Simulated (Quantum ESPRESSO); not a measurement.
# EuZrO3: parallel moments in the primitive cell

Does EuZrO3 keep a moment from a parallel start?

Main program and level: Quantum ESPRESSO 7.5; PBE with U = 6 eV on Eu f (atomic projectors); plane waves with SSSP 1.3 efficiency PBE potentials, no spin-orbit coupling.

## Step 1: The structure

It takes space group Pm-3m (No. 221, cubic). Conventional cell: a = 4.197 Å, b = 4.197 Å, c = 4.197 Å, α = 90.00°, β = 90.00°, γ = 90.00°. Eu has 12 O at 2.97 Å nearest. Nearest to Zr lie 6 O at 2.10 Å. Nearest to O lie 2 Zr at 2.10 Å and 4 Eu at 2.97 Å. Farther neighbours and most contacts between anions are not listed.

Structure file:

```cif
data_structure
_symmetry_space_group_name_H-M 'Pm-3m'
_symmetry_Int_Tables_number 221
_cell_length_a 4.1973
_cell_length_b 4.1973
_cell_length_c 4.1973
_cell_angle_alpha 90.000
_cell_angle_beta 90.000
_cell_angle_gamma 90.000
_cell_volume 73.95
loop_
_atom_site_label
_atom_site_type_symbol
_atom_site_symmetry_multiplicity
_atom_site_Wyckoff_symbol
_atom_site_fract_x
_atom_site_fract_y
_atom_site_fract_z
_atom_site_occupancy
Eu1 Eu 1 a 0.00000 0.00000 0.00000 1
Zr1 Zr 1 b 0.50000 0.50000 0.50000 1
O1 O 3 c 0.00000 0.50000 0.50000 1
```

The cell comes from Materials Project 2023-11-01, a database of computed structures, and need not be the stable phase.

## Step 2: Start 1: ferro +

The signs are those of the starting moments on the seeded atoms, the atoms that are given a moment.

pw.in

```
&CONTROL
  calculation = 'scf'
  prefix = 'pwscf'
  outdir = './tmp'
  pseudo_dir = './pseudo'
  disk_io = 'nowf'
/
&SYSTEM
  ibrav = 0
  nat = 5
  ntyp = 3
  ecutwfc = 55
  ecutrho = 440
  nbnd = 36
  occupations = 'smearing'
  smearing = 'fd'
  degauss = 0.00999582
  nspin = 2
  starting_magnetization(1) = 0.4118
  starting_magnetization(2) = 0
  starting_magnetization(3) = 0
/
&ELECTRONS
  conv_thr = 1d-08
  electron_maxstep = 150
  mixing_beta = 0.3
/
ATOMIC_SPECIES
Eu    151.9640 Eu.paw.z_17.atompaw.wentzcovitch.v1.2.upf
Zr     91.2240 Zr_pbe_v1.uspp.F.UPF
O      15.9990 O.pbe-n-kjpaw_psl.0.1.UPF
CELL_PARAMETERS angstrom
   4.1973330000    0.0000000000    0.0000000000
   0.0000000000    4.1973330000    0.0000000000
   0.0000000000    0.0000000000    4.1973330000
ATOMIC_POSITIONS crystal
Eu      0.0000000000    0.0000000000    0.0000000000
Zr      0.5000000000    0.5000000000    0.5000000000
O       0.0000000000    0.5000000000    0.5000000000
O       0.5000000000    0.0000000000    0.5000000000
O       0.5000000000    0.5000000000    0.0000000000
K_POINTS automatic
6 6 6 0 0 0
HUBBARD {atomic}
U Eu-4f 6.0000
```

Run with:

```
> OMP_NUM_THREADS=1 mpirun -n 2 pw.x -nk 2 -in pw.in > pw.out
```

The log of the run:

```text
Program PWSCF v.7.5 starts

     file Eu.paw.z_17.atompaw.wentzcovitch.v1.2.upf: wavefunction(s)  6S 0P 5D 0D 4F 0F renormalized
     file O.pbe-n-kjpaw_psl.0.1.UPF: wavefunction(s)  2P renormalized
     Message from routine setup:
     using ibrav=0 with symmetry is DISCOURAGED, use correct ibrav instead

     K-points division:     npool     =       2
     Subspace diagonalization in iterative solution of the eigenvalue problem:

     G-vector sticks info
     --------------------
     sticks:   dense  smooth     PW     G-vecs:    dense   smooth      PW
     Sum        2217    1101    333                78013    27609    4457

     Using Slab Decomposition

     bravais-lattice index     =            0
     lattice parameter (alat)  =       7.9318  a.u.
     unit-cell volume          =     499.0188 (a.u.)^3
     number of atoms/cell      =            5
     number of atomic types    =            3
     number of electrons       =        47.00
     number of Kohn-Sham states=           36
     kinetic-energy cutoff     =      55.0000  Ry
     charge density cutoff     =     440.0000  Ry
     scf convergence threshold =      1.0E-08
     mixing beta               =       0.3000
     number of iterations used =            8  plain     mixing
     Exchange-correlation= SLA  PW   PBX  PBC
                           (   1   4   3   4   0   0   0)
     Hubbard projectors: atomic
     Hubbard parameters of DFT+U (Dudarev formulation) in eV:
     U(Eu-4f) =  6.0000

     Internal variables: lda_plus_u =T, lda_plus_u_kind = 0

     Internal variables: orbital_resolved =F, hub_pot_fix =F, apply_U = F

     celldm(1)=   7.931810  celldm(2)=   0.000000  celldm(3)=   0.000000
     celldm(4)=   0.000000  celldm(5)=   0.000000  celldm(6)=   0.000000

     crystal axes: (cart. coord. in units of alat)
               a(1) = (   1.000000   0.000000   0.000000 )
               a(2) = (   0.000000   1.000000   0.000000 )
               a(3) = (   0.000000   0.000000   1.000000 )

     reciprocal axes: (cart. coord. in units 2 pi/alat)
               b(1) = (  1.000000  0.000000  0.000000 )
               b(2) = (  0.000000  1.000000  0.000000 )
               b(3) = (  0.000000  0.000000  1.000000 )

     PseudoPot. # 1 for Eu read from file:
     Eu.paw.z_17.atompaw.wentzcovitch.v1.2.upf
     Pseudo is Projector augmented-wave + core cor, Zval = 17.0
     Generated using ATOMPAW code
     Shape of augmentation charge: BESSEL
     Using radial grid of 1109 points,  8 beta functions with:
                l(1) =   0
                l(2) =   0
                l(3) =   1
                l(4) =   1
                l(5) =   2
                l(6) =   2
                l(7) =   3
                l(8) =   3
     Q(r) pseudized with 0 coefficients

     PseudoPot. # 2 for Zr read from file:
     Zr_pbe_v1.uspp.F.UPF
     Pseudo is Ultrasoft + core correction, Zval = 12.0
     Generated by new atomic code, or converted to UPF format
     Using radial grid of  887 points,  6 beta functions with:
                l(1) =   0
                l(2) =   0
                l(3) =   1
                l(4) =   1
                l(5) =   2
                l(6) =   2
     Q(r) pseudized with  6 coefficients,  rinner =    1.200   1.200   1.200
                                                       1.200   1.200

     PseudoPot. # 3 for O  read from file:
     O.pbe-n-kjpaw_psl.0.1.UPF
     Pseudo is Projector augmented-wave + core cor, Zval =  6.0
     Generated using "atomic" code by A. Dal Corso  v.5.0.99 svn rev. 10869
     Shape of augmentation charge: BESSEL
     Using radial grid of 1095 points,  4 beta functions with:
                l(1) =   0
                l(2) =   0
                l(3) =   1
                l(4) =   1
     Q(r) pseudized with 0 coefficients

     atomic species   valence    mass     pseudopotential
     Eu               17.00   151.96400     Eu( 1.00)
     Zr               12.00    91.22400     Zr( 1.00)
     O                 6.00    15.99900     O ( 1.00)

     Starting magnetic structure
     atomic species   magnetization
     Eu              0.412
     Zr              0.000
     O               0.000

     48 Sym. Ops., with inversion, found

   Cartesian axes

     site n.     atom                  positions (alat units)
         1        Eu     tau(   1) = (   0.0000000   0.0000000   0.0000000  )
         2        Zr     tau(   2) = (   0.5000000   0.5000000   0.5000000  )
         3        O      tau(   3) = (   0.0000000   0.5000000   0.5000000  )
         4        O      tau(   4) = (   0.5000000   0.0000000   0.5000000  )
         5        O      tau(   5) = (   0.5000000   0.5000000   0.0000000  )

     number of k points=    20  Fermi-Dirac smearing, width (Ry)=  0.0100
                       cart. coord. in units 2pi/alat
        k(    1) = (   0.0000000   0.0000000   0.0000000), wk =   0.0046296
        k(    2) = (   0.0000000   0.0000000   0.1666667), wk =   0.0277778
        k(    3) = (   0.0000000   0.0000000   0.3333333), wk =   0.0277778
        k(    4) = (   0.0000000   0.0000000  -0.5000000), wk =   0.0138889
        k(    5) = (   0.0000000   0.1666667   0.1666667), wk =   0.0555556
        [... 15 further k-points ...]

     Dense  grid:    78013 G-vectors     FFT dimensions: (  54,  54,  54)

     Smooth grid:    27609 G-vectors     FFT dimensions: (  40,  40,  40)

     Generating pointlists ...
     new r_m :   0.2917 (alat units)  2.3136 (a.u.) for type    1
     new r_m :   0.2063 (alat units)  1.6359 (a.u.) for type    2
     new r_m :   0.2063 (alat units)  1.6359 (a.u.) for type    3

     Initial potential from superposition of free atoms

     starting charge      46.9931, renormalised to      47.0000

     negative rho (up, down):  3.098E-02 3.111E-02

     STARTING HUBBARD OCCUPATIONS:

     =================== HUBBARD OCCUPATIONS ===================
     ------------------------ ATOM    1 ------------------------
     Tr[ns(  1)] (up, down, total) =   6.00000  0.00000  6.00000
     Atomic magnetic moment for atom   1 =   6.00000
     [... lines left out ...]
     Number of occupied Hubbard levels =    6.0000

     Atomic wfc used for Hubbard projectors are NOT orthogonalized

     Starting wfcs are   57 randomized atomic wfcs
     Checking if some PAW data can be deallocated...

     Self-consistent Calculation

     iteration #  1     ecut=    55.00 Ry     beta= 0.30
     Davidson diagonalization with overlap
     ethr =  1.00E-02,  avg # of iterations =  2.0

     =================== HUBBARD OCCUPATIONS ===================
     ------------------------ ATOM    1 ------------------------
     Tr[ns(  1)] (up, down, total) =   7.00181  0.01026  7.01207
     Atomic magnetic moment for atom   1 =   6.99155
     [... lines left out ...]
     Number of occupied Hubbard levels =    7.0121

     negative rho (up, down):  3.159E-02 3.169E-02

     total energy              =    -867.01117961 Ry
     estimated scf accuracy    <       1.85752775 Ry

     total magnetization       =     7.00 Bohr mag/cell
     absolute magnetization    =     7.17 Bohr mag/cell

     iteration #  2     ecut=    55.00 Ry     beta= 0.30
     Davidson diagonalization with overlap
     ethr =  3.95E-03,  avg # of iterations =  2.0

     negative rho (up, down):  3.222E-02 3.228E-02

     total energy              =    -867.34453625 Ry
     estimated scf accuracy    <       0.16263083 Ry

     total magnetization       =     7.00 Bohr mag/cell
     absolute magnetization    =     7.24 Bohr mag/cell

     iteration #  3     ecut=    55.00 Ry     beta= 0.30
     Davidson diagonalization with overlap
     ethr =  3.46E-04,  avg # of iterations =  3.9

     negative rho (up, down):  3.297E-02 3.298E-02

     total energy              =    -867.39606681 Ry
     estimated scf accuracy    <       0.05988787 Ry

     total magnetization       =     7.00 Bohr mag/cell
     absolute magnetization    =     7.19 Bohr mag/cell

     [... further iterations left out ...]

     iteration # 11     ecut=    55.00 Ry     beta= 0.30
     Davidson diagonalization with overlap
     ethr =  5.58E-10,  avg # of iterations =  3.5

     negative rho (up, down):  3.335E-02 3.337E-02

     total energy              =    -867.40890135 Ry
     estimated scf accuracy    <       0.00000002 Ry

     total magnetization       =     7.00 Bohr mag/cell
     absolute magnetization    =     7.10 Bohr mag/cell

     iteration # 12     ecut=    55.00 Ry     beta= 0.30
     Davidson diagonalization with overlap
     ethr =  3.32E-11,  avg # of iterations =  4.2

     negative rho (up, down):  3.335E-02 3.337E-02

     total energy              =    -867.40890135 Ry
     estimated scf accuracy    <       0.00000005 Ry

     total magnetization       =     7.00 Bohr mag/cell
     absolute magnetization    =     7.10 Bohr mag/cell

     iteration # 13     ecut=    55.00 Ry     beta= 0.30
     Davidson diagonalization with overlap
     ethr =  3.32E-11,  avg # of iterations =  3.8

     negative rho (up, down):  3.335E-02 3.337E-02

     total energy              =    -867.40890138 Ry
     estimated scf accuracy    <       0.00000001 Ry

     total magnetization       =     7.00 Bohr mag/cell
     absolute magnetization    =     7.10 Bohr mag/cell

     iteration # 14     ecut=    55.00 Ry     beta= 0.30
     Davidson diagonalization with overlap
     ethr =  2.67E-11,  avg # of iterations =  2.1

     negative rho (up, down):  3.335E-02 3.337E-02

     Magnetic moment per site  (integrated on atomic sphere of radius R)
     atom   1 (R=0.292)  charge= 14.5861  magn=  6.8831
     atom   2 (R=0.206)  charge=  7.5510  magn=  0.0036
     atom   3 (R=0.206)  charge=  5.7239  magn= -0.0171
     atom   4 (R=0.206)  charge=  5.7239  magn= -0.0171
     atom   5 (R=0.206)  charge=  5.7239  magn= -0.0171

     End of self-consistent calculation

     =================== HUBBARD OCCUPATIONS ===================
     ------------------------ ATOM    1 ------------------------
     Tr[ns(  1)] (up, down, total) =   6.96327  0.01344  6.97671
     Atomic magnetic moment for atom   1 =   6.94983
     [... lines left out ...]
     Number of occupied Hubbard levels =    6.9767

     [... lines left out ...]
     the Fermi energy is    12.2868 ev

!    total energy              =    -867.40890138 Ry
     estimated scf accuracy    <          1.1E-09 Ry
     smearing contrib. (-TS)   =      -0.00002301 Ry
     internal energy E=F+TS    =    -867.40887837 Ry

     The total energy is F=E-TS. E is the sum of the following terms:
     one-electron contribution =    -105.56506127 Ry
     hartree contribution      =      85.82784084 Ry
     xc contribution           =     -61.72013669 Ry
     ewald contribution        =    -300.80630386 Ry
     Hubbard energy            =       0.01100265 Ry
     one-center paw contrib.   =    -485.15622005 Ry

     total magnetization       =     7.00 Bohr mag/cell
     absolute magnetization    =     7.10 Bohr mag/cell

     convergence has been achieved in  14 iterations

=------------------------------------------------------------------------------=
   JOB DONE.
=------------------------------------------------------------------------------=
```

Run time: 91 s. Hardware: 2 MPI ranks of Arm Neoverse V2, shared host; peak memory 1 GiB.

Spin moment in the atom's sphere by atom:

```csv
atom,spin moment in the atom's sphere (μB)
Eu1,6.88
Zr2,0.00
O3,-0.02
O4,-0.02
O5,-0.02
```

Read from the output:

```
smearing term TS       : 3.13e-4 eV
magnetization          : 7 μB
absolute magnetization : 7.104 μB
final state            : ferromagnetic
```

## Step 3: Run 2, typed as no spin polarisation

pw.in: that of step 2 with these lines changed.

```diff
@@ -13,3 +13,3 @@
   ecutrho = 440
-  nbnd = 36
+  nbnd = 33
   occupations = 'smearing'
@@ -17,6 +17,2 @@
   degauss = 0.00999582
-  nspin = 2
-  starting_magnetization(1) = 0.4118
-  starting_magnetization(2) = 0
-  starting_magnetization(3) = 0
 /
```

The log of the run:

```text
[banner, memory and clock lines left out]
Program PWSCF v.7.5 starts

     file Eu.paw.z_17.atompaw.wentzcovitch.v1.2.upf: wavefunction(s)  6S 0P 5D 0D 4F 0F renormalized
     file O.pbe-n-kjpaw_psl.0.1.UPF: wavefunction(s)  2P renormalized
     Message from routine setup:
     using ibrav=0 with symmetry is DISCOURAGED, use correct ibrav instead

     bravais-lattice index     =            0
     lattice parameter (alat)  =       7.9318  a.u.
     unit-cell volume          =     499.0188 (a.u.)^3
     number of atoms/cell      =            5
     number of atomic types    =            3
     number of electrons       =        47.00
     number of Kohn-Sham states=           33
     kinetic-energy cutoff     =      55.0000  Ry
     charge density cutoff     =     440.0000  Ry
     scf convergence threshold =      1.0E-08
     mixing beta               =       0.3000
     number of iterations used =            8  plain     mixing
     Exchange-correlation= SLA  PW   PBX  PBC
                           (   1   4   3   4   0   0   0)
     Hubbard projectors: atomic
     Hubbard parameters of DFT+U (Dudarev formulation) in eV:
     U(Eu-4f) =  6.0000

     Internal variables: lda_plus_u =T, lda_plus_u_kind = 0

     Internal variables: orbital_resolved =F, hub_pot_fix =F, apply_U = F

     celldm(1)=   7.931810  celldm(2)=   0.000000  celldm(3)=   0.000000
     celldm(4)=   0.000000  celldm(5)=   0.000000  celldm(6)=   0.000000

     crystal axes: (cart. coord. in units of alat)
               a(1) = (   1.000000   0.000000   0.000000 )
               a(2) = (   0.000000   1.000000   0.000000 )
               a(3) = (   0.000000   0.000000   1.000000 )

     reciprocal axes: (cart. coord. in units 2 pi/alat)
               b(1) = (  1.000000  0.000000  0.000000 )
               b(2) = (  0.000000  1.000000  0.000000 )
               b(3) = (  0.000000  0.000000  1.000000 )

     PseudoPot. # 1 for Eu read from file:
     Eu.paw.z_17.atompaw.wentzcovitch.v1.2.upf
     Pseudo is Projector augmented-wave + core cor, Zval = 17.0

     PseudoPot. # 2 for Zr read from file:
     Zr_pbe_v1.uspp.F.UPF
     Pseudo is Ultrasoft + core correction, Zval = 12.0

     PseudoPot. # 3 for O  read from file:
     O.pbe-n-kjpaw_psl.0.1.UPF
     Pseudo is Projector augmented-wave + core cor, Zval =  6.0

     atomic species   valence    mass     pseudopotential
     Eu               17.00   151.96400     Eu( 1.00)
     Zr               12.00    91.22400     Zr( 1.00)
     O                 6.00    15.99900     O ( 1.00)

     48 Sym. Ops., with inversion, found

   Cartesian axes

     site n.     atom                  positions (alat units)
         1        Eu     tau(   1) = (   0.0000000   0.0000000   0.0000000  )
         2        Zr     tau(   2) = (   0.5000000   0.5000000   0.5000000  )
         3        O      tau(   3) = (   0.0000000   0.5000000   0.5000000  )
         4        O      tau(   4) = (   0.5000000   0.0000000   0.5000000  )
         5        O      tau(   5) = (   0.5000000   0.5000000   0.0000000  )

     number of k points=    20  Fermi-Dirac smearing, width (Ry)=  0.0100
                       cart. coord. in units 2pi/alat
        k(    1) = (   0.0000000   0.0000000   0.0000000), wk =   0.0092593
        k(    2) = (   0.0000000   0.0000000   0.1666667), wk =   0.0555556
        k(    3) = (   0.0000000   0.0000000   0.3333333), wk =   0.0555556
        k(    4) = (   0.0000000   0.0000000  -0.5000000), wk =   0.0277778
        k(    5) = (   0.0000000   0.1666667   0.1666667), wk =   0.1111111
        [... 15 further k-points ...]

     Dense  grid:    78013 G-vectors     FFT dimensions: (  54,  54,  54)

     Smooth grid:    27609 G-vectors     FFT dimensions: (  40,  40,  40)

     Initial potential from superposition of free atoms

     starting charge      46.9931, renormalised to      47.0000

     negative rho (up, down):  6.209E-02 0.000E+00

     STARTING HUBBARD OCCUPATIONS:

     =================== HUBBARD OCCUPATIONS ===================
     ------------------------ ATOM    1 ------------------------
     Tr[ns(  1)] =   6.00000
     [... lines left out ...]
     Number of occupied Hubbard levels =    6.0000

     Atomic wfc used for Hubbard projectors are NOT orthogonalized

     Starting wfcs are   57 randomized atomic wfcs
     Checking if some PAW data can be deallocated...

     Self-consistent Calculation

     iteration #  1     ecut=    55.00 Ry     beta= 0.30
     Davidson diagonalization with overlap
     ethr =  1.00E-02,  avg # of iterations =  2.0

     =================== HUBBARD OCCUPATIONS ===================
     ------------------------ ATOM    1 ------------------------
     Tr[ns(  1)] =   7.02000
     [... lines left out ...]
     Number of occupied Hubbard levels =    7.0200

     negative rho (up, down):  6.328E-02 0.000E+00

     total energy              =    -865.82589529 Ry
     estimated scf accuracy    <       1.61804714 Ry

     iteration #  2     ecut=    55.00 Ry     beta= 0.30
     Davidson diagonalization with overlap
     ethr =  3.44E-03,  avg # of iterations =  2.0

     negative rho (up, down):  6.369E-02 0.000E+00

     total energy              =    -866.02195745 Ry
     estimated scf accuracy    <       0.78275693 Ry

     [... further iterations left out ...]

     iteration # 26     ecut=    55.00 Ry     beta= 0.30
     Davidson diagonalization with overlap
     ethr =  1.48E-10,  avg # of iterations =  3.4

     negative rho (up, down):  6.670E-02 0.000E+00

     total energy              =    -866.68930711 Ry
     estimated scf accuracy    <       0.00000002 Ry

     iteration # 27     ecut=    55.00 Ry     beta= 0.30
     Davidson diagonalization with overlap
     ethr =  3.91E-11,  avg # of iterations =  2.0

     negative rho (up, down):  6.669E-02 0.000E+00

     End of self-consistent calculation

     =================== HUBBARD OCCUPATIONS ===================
     ------------------------ ATOM    1 ------------------------
     Tr[ns(  1)] =   6.93416
     [... lines left out ...]
     Number of occupied Hubbard levels =    6.9342
     [... lines left out ...]
     the Fermi energy is    12.8607 ev

!    total energy              =    -866.68930712 Ry
     estimated scf accuracy    <          9.1E-11 Ry
     smearing contrib. (-TS)   =      -0.02693854 Ry
     internal energy E=F+TS    =    -866.66236857 Ry

     The total energy is F=E-TS. E is the sum of the following terms:
     one-electron contribution =    -104.92767045 Ry
     hartree contribution      =      85.38508970 Ry
     xc contribution           =     -60.60465332 Ry
     ewald contribution        =    -300.80630386 Ry
     Hubbard energy            =       0.20358239 Ry
     one-center paw contrib.   =    -485.91241304 Ry

     convergence has been achieved in  27 iterations
```

Wall time 86 s (2 MPI ranks); peak memory 0.93 GiB.

Read from the output:

* smearing term TS: 0.3665 eV
* final state: non-magnetic (no spin polarisation)

## Step 4: Ranking

An order is kept where moments of 0.15 μB or more survive with the typed signs; meshes match where a doubled cell samples the same k points as the first cell.

Orders:

```csv
start,final state,typed order kept,energy over the lowest (meV a seeded atom),largest site moment (μB),net moment (μB a cell of the first run),mesh matched,CPU time (s)
ferro +,ferromagnetic,yes,0,6.883,7,yes,182.3
no spin polarisation,non-magnetic,-,9791,0,0,yes,172.6
```

(Part 1 of 2 ends here.)

[Logs and program files are shortened in this print: banners, set-up blocks, solver, clock and traceback lines can be left out without a mark of their own.]

[Logs are printed without paths, hosts, clocks, repeated set-up lines and the standing remarks that a program may print on its own settings, such as how far it seeks lower states.]

[Hosts, paths, dates, database ids (printed as entryN), source tags and the programs' standing remarks are cut or masked in the printed files.]

[Where a cell is said to come from a database of computed structures, the database is the Materials Project.]
